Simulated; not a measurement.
# Simulated XPS, UPS and emission spectra of MgSe, part 4 of 4

Wanted: projected DOS of MgSe, weighted into photoemission and X-ray emission spectra, at several levels of theory.

DFT, PBEsol, plane-wave PAW, default files, scalar-relativistic (the session's first sound run).

So far. Step 5 (With RPBE): At this level the gap is 1.96 eV on the path. Step 6 (With r²SCAN): At this level the gap is 2.50 eV on the path.

The database entry behind the starting cell differs from later determinations by our own check (0.1 to 0.3 % short, probably kX units), so it need not match the best structure at ambient conditions.

**8. Other settings**

This step: DFT, PBEsol, plane-wave PAW, default files, with spin-orbit coupling; changed: hamiltonian.pseudopotentials = {"kind": "paw_fr"}, magnetization = {"noncollinear": true, "spin_orbit": true}, hamiltonian.dispersion = "d4".

Some settings are changed to see whether the read-outs move.

input.yaml reads:

```yaml
crystal:
  lattice:
    - [0.0, 2.7255, 2.7255]
    - [2.7255, 0.0, 2.7255]
    - [2.7255, 2.7255, 0.0]
  atoms:
    - { symbol: Se, position: [0.5, 0.5, 0.5] }
    - { symbol: Mg, position: [0.0, 0.0, 0.0] }
kpoints:
  mp_grid: { grid: [10, 10, 10] }
scf:
  occupations: { method: fermi_dirac, width: 0.02 }
  n_extra_bands: 8
hamiltonian:
  xc: pbesol
  pseudopotentials: { kind: paw_fr }
  dispersion: d4
output:
  forces: true
  stress: true
  dos:
    projected: true
    de: 0.05
    e_range: [-36, 12]
    nscf_kmesh: { grid: [16, 16, 16] }
magnetization:
  noncollinear: true
  spin_orbit: true
```

Launch:

```console
dft run input.yaml --threads 2 --pin off --max-ram 4096MiB --backend cpu --events-out ev --progress --plain --runs-dir out
```

Numbers of over 12 decimals in the logs are rounded to 6 here.

The log of the run:

```text
[...]
Crystal: 2 atoms, lattice volume = 40.492 Å³
Basis set: ecut = 420 eV, 749 PW (Γ), exchange–correlation on 54×54×54 points (8 copies of the dense FFT grid, shifted against one another)
Bands: 34, of which v1, the nominal top of the filled ones, is band 26 counted from 1 (25 counted from 0)
Symmetry: 48 space group operations + 48 with time reversal
[...]
k-points: 47 of 1000
Projection manifold: j_resolved (fully-relativistic pseudo-atomic orbitals)
[...]
SCF iter   1: F=—  HF=-7339.501471 eV  |F-HF|=—  |Δ(HF+E_count)|=         —  Δρ=4.56e-2  dr2=5.11e-1  dr2_m=0.00e0 (ungated)  ethr=3.10e-3  |M|=0.00e0 ∫|m|=0.00e0 μB  |m|>n=0.0e0 m-floor=0.0e0 τ_xc=0.0e0  β_m=0.30  ⟨swp⟩=8.3  Hψ=5359  notcnv=0
[...]
SCF iter   6: F=-7339.325735 eV  HF=-7339.325735 eV  |F-HF|=5.19e-8  |Δ(HF+E_count)|=   3.11e-6  Δρ=1.43e-5  dr2=3.69e-8  dr2_m=0.00e0 (ungated)  ethr=3.85e-10  |M|=0.00e0 ∫|m|=0.00e0 μB  |m|>n=0.0e0 m-floor=0.0e0 τ_xc=0.0e0  ⟨swp⟩=8.1  Hψ=4163  notcnv=0
SCF 1 converged in 6 iterations: F = -7339.325735 eV  dr2 = 3.69e-8
[...]
SCF converged after 6 iterations
Magnetization: |M| = 0.0000 μB,  M = (+0.0000, +0.0000, +0.0000) μB
Absolute magnetization: 0.0000 μB (∫|m|)
  site 0: m = (+0.0000, +0.0000, +0.0000) μB, |m| = 0.0000 μB  (R = 1.12 Å)
  site 1: m = (+0.0000, +0.0000, +0.0000) μB, |m| = 0.0000 μB  (R = 1.12 Å)
Free energy (F): -7339.325735 eV
[...]
Internal energy: -7339.325735 eV  (E = F + TS)
E sigma→0 (E₀):  -7339.325735 eV
Fermi energy:    8.629604 eV
[...]
--- Stress (GPa, compression-positive) ---
       -1.348496       0.000000       0.000000
       -0.000000      -1.348496      -0.000000
       -0.000000       0.000000      -1.348496
  P = ⅓ Tr σ = -1.3485 GPa (-13.485 kbar)
--- Band table (eV; the first three rows and the last of 47) ---
  k-point 0: bands = [... 22 lower, 7.8148, 7.8148, 7.8148, 7.8148, 10.1758, 10.1758, 15.0266, 15.0266, ... 4 higher]
  k-point 1: bands = [... 22 lower, 7.5035, 7.5035, 7.7456, 7.7456, 10.9074, 10.9074, 14.7533, 14.7533, ... 4 higher]
  k-point 2: bands = [... 22 lower, 7.3128, 7.3128, 7.5789, 7.5789, 11.6397, 11.6397, 14.9023, 14.9023, ... 4 higher]
  k-point 46: bands = [... 22 lower, 4.6969, 4.6969, 5.1781, 5.1781, 11.7661, 11.7661, 14.0580, 14.0580, ... 4 higher]
```

Elapsed: 25 s, on 2 threads of Arm Neoverse V1, shared host; peak memory 0.47 GiB; 49 s of CPU time.

This step gave:

- free energy: -7339.3257 eV
- Fermi energy: 8.630 eV
- pressure: -1.348 GPa
- gap on the k-mesh: 1.635 eV
- share of occupied states in no projected shell: 0.0191 of the occupied states in the window

Maxima picked by a test of local sharpness, so broad peaks and shoulders can be missing; peaks within 0.45 eV of a curve's cut are left out. Valence peaks, by row:

| photon energy (eV) | binding energy (eV) | height (% of the maximum within 13 eV) | main shell | its share (%) |
| --- | --- | --- | --- | --- |
| 21.2 | 4.131 | 100 | Se 4p | 98.95 |
| 21.2 | 1.231 | 85.82 | Se 4p | 99.91 |
| 60 | 11.78 | 100 | Se 4s | 98.03 |
| 60 | 4.131 | 22.93 | Se 4p | 56.2 |
| 60 | 1.781 | 13.21 | Se 4p | 83.49 |
| 100 | 11.78 | 100 | Se 4s | 98.56 |
| 100 | 4.131 | 21.33 | Se 4p | 63.58 |
| 100 | 1.781 | 13.25 | Se 4p | 87.58 |
| 1487 | 11.78 | 100 | Se 4s | 99.16 |
| 1487 | 4.131 | 44.7 | Se 4p | 90.66 |
| 9252 | 11.78 | 100 | Se 4s | 99.75 |
| 9252 | 4.131 | 12.75 | Se 4p | 77.56 |

Spectra as before, but with a recipe of its own (widths, and in some runs the light), which changes peak heights and what is resolved: Gaussian 0.1 eV, Lorentzian 0.1 eV plus 0 times the binding energy, linear light, analyser at 10°, Fermi edge at 20 K; some photon energies differ too.

Side by side:

| quantity | this run | base run | difference |
| --- | --- | --- | --- |
| gap on the k-mesh (eV) | 1.6353 | 1.7751 | -0.140 |

One result that differs is the gap on the k-mesh, 1.64 eV against 1.78 eV.

The gap on the k-mesh moves by 0.14 eV at most against the base run.

**9. Other settings: scf.algorithm = "direct_min"**

This step: DFT, PBEsol, plane-wave PAW, default files, scalar-relativistic; changed: scf.algorithm = "direct_min".

Some settings are changed to see whether the read-outs move.

input.yaml, the sections that differ from step 8:

```yaml
scf:
  occupations: { method: fermi_dirac, width: 0.02 }
  n_extra_bands: 8
  algorithm: direct_min
hamiltonian:
  xc: pbesol
  pseudopotentials: { kind: paw }
# crystal, kpoints, output: as in step 8
# magnetization: removed
```

The log of the run:

```text
[...]
Crystal: 2 atoms, lattice volume = 40.492 Å³
Basis set: ecut = 420 eV, 749 PW (Γ), exchange–correlation on 54×54×54 points (8 copies of the dense FFT grid, shifted against one another)
Bands: 21, of which v1, the nominal top of the filled ones, is band 13 counted from 1 (12 counted from 0)
Symmetry: 48 space group operations
[...]
k-points: 47 of 1000
[...]
SCF iter   1: F=—  HF=-7338.785718 eV  |F-HF|=—  |Δ(HF+E_count)|=         —  Δρ=2.78e-3  dr2=4.10e-3  ethr=1.77e-3  ⟨swp⟩=8.9  Hψ=4586  notcnv=0
[...]
SCF iter   4: F=-7338.784369 eV  HF=-7338.784369 eV  |F-HF|=1.32e-8  |Δ(HF+E_count)|=   1.53e-6  Δρ=8.39e-6  dr2=1.32e-8  ethr=5.59e-10  ⟨swp⟩=5.0  Hψ=2713  notcnv=0  defer=2
SCF 1 converged in 4 iterations: F = -7338.784369 eV  dr2 = 1.32e-8
[...]
SCF converged after 4 iterations
[...]
Free energy (F): -7338.784369 eV
[...]
Internal energy: -7338.784369 eV  (E = F + TS)
E sigma→0 (E₀):  -7338.784369 eV
Fermi energy:    8.567370 eV
[...]
--- Stress (GPa, compression-positive) ---
       -0.048336       0.000000       0.000000
        0.000000      -0.048336       0.000000
        0.000000       0.000000      -0.048336
  P = ⅓ Tr σ = -0.0483 GPa (-0.483 kbar)
--- Band table (eV; the first three rows and the last of 47) ---
  k-point 0: bands = [... 9 lower, -5.2980, 7.6750, 7.6750, 7.6750, 10.1743, 15.0302, 15.0302, 15.0302, ... 4 higher]
  k-point 1: bands = [... 9 lower, -5.2115, 6.7925, 7.6076, 7.6076, 10.9046, 14.7535, 15.2081, 15.2081, ... 4 higher]
  k-point 2: bands = [... 9 lower, -4.9689, 5.3332, 7.4447, 7.4447, 11.6380, 14.9061, 15.0515, 15.0515, ... 4 higher]
  k-point 46: bands = [... 9 lower, -3.8162, 3.9948, 4.7028, 5.1633, 11.7681, 14.0592, 15.1385, 16.3160, ... 4 higher]
```

Wall time 4.8 s (2 threads); peak memory 0.35 GiB.

This step gave:

| Quantity | Value |
| --- | --- |
| free energy | -7338.7844 eV |
| Fermi energy | 8.567 eV |
| pressure | -0.04834 GPa |
| gap on the k-mesh | 1.775 eV |
| share of occupied states in no projected shell | 0.0192 of the occupied states in the window |

The two runs compared:

| quantity | this run | base run | difference |
| --- | --- | --- | --- |
| gap on the k-mesh (eV) | 1.7751 | 1.7751 | -4.5e-5 |

The gap on the k-mesh moves by 0.00 eV at most against the base run, and the converged energy is the same to the last digits.

**10. Summary of results**

```json
{
  "least gap on the mesh and the path": "1.78 eV",
  "strongest listed peak within 13 eV of the zero, at 1486.7 eV": "1.1 eV binding, mostly Se 4p",
  "strongest listed peak within 13 eV of the zero, at 21.2 eV": "1.1 eV binding, mostly Se 4p",
  "PBEsol (4.6 s on 2 threads)": "gap 1.78 eV, highest Al Kα peak within 13 eV at 1.1 eV (Se 4p)",
  "spin–orbit (50 s on 2 threads)": "gap 1.64 eV, highest Al Kα peak within 13 eV at 11.8 eV (Se 4s)",
  "PBE0 (19 s on 2 threads)": "gap 3.37 eV on a coarse mesh, an upper bound, highest Al Kα peak within 13 eV at 12.8 eV (Se 4s)",
  "RPBE (4.6 s on 2 threads)": "gap 1.96 eV, highest Al Kα peak within 13 eV at 11.7 eV (Se 4s)",
  "r²SCAN (8.4 s on 2 threads)": "gap 2.50 eV, highest Al Kα peak within 13 eV at 12.1 eV (Se 4s)",
  "volume × 0.96 (4.5 s on 2 threads)": "gap 1.84 eV, highest Al Kα peak within 13 eV at 11.8 eV (Se 4s)",
  "other settings (25 s on 2 threads)": "gap 1.64 eV, highest Al Kα peak within 13 eV at 11.8 eV (Se 4s)",
  "other settings #2 (4.8 s on 2 threads)": "gap 1.78 eV, highest Al Kα peak within 13 eV at 11.8 eV (Se 4s)"
}
```

**Reading.** MgSe is an insulator or semiconductor at the base level (gap 1.78 eV), and its valence spectrum changes with photon energy as the shells' cross sections do. At 21.2 eV the valence spectrum has its highest listed peaks within 10.2 eV at 1.1 eV (Se 4p) and 3.9 eV (Se 4p). At 1486.7 eV the valence spectrum has its highest listed peaks within 13 eV at 1.1 eV (Se 4p), 3.9 eV (Se 4p) and 11.8 eV (Se 4s). The shell named is the one with most of the intensity, cross sections included, not always the one with most states there. In the main run, from 1486.7 eV towards hard X-rays the Se 4s share grows by 17 points, as its cross section falls more slowly with photon energy than those of the shells it gains on. With spin-orbit coupling on, the gap on the path moves from 1.78 to 1.64 eV. On its own mesh the hybrid gives a gap of 3.37 eV; that mesh may miss the band edges, so it is an upper bound and isn't set against the base run's. With RPBE, the gap on the path moves from 1.78 to 1.96 eV. With r²SCAN, the gap on the path moves from 1.78 to 2.50 eV. At 21.2 eV the area is led by Se 4p (100 %), at 5414.7 eV by Se 4s (50 %), a shell that the model's window at 21.2 eV leaves out. These are Kohn–Sham levels; self-energy shifts and satellites are missing. Each run has its own recipe for the spectra (widths, photon energies, in some runs the light), so peak heights and places can differ between runs for that reason too. Semilocal Kohn–Sham gaps are too small as a rule.

[Logs are printed without paths, hosts, clocks, repeated set-up lines and the standing remarks that a program may print on its own settings, such as how far it seeks lower states.]

[Hosts, paths, dates, database ids (printed as entryN), source tags and the programs' standing remarks are cut or masked in the printed files.]

[Maps of the electrostatic potential energy from the program leave out the sawtooth potential of an applied field or a dipole correction, so their vacuum need not be flat; work functions include it.]

[Peak lists hold at most the 14 tallest peaks of each spectrum; further lines can be left out.]
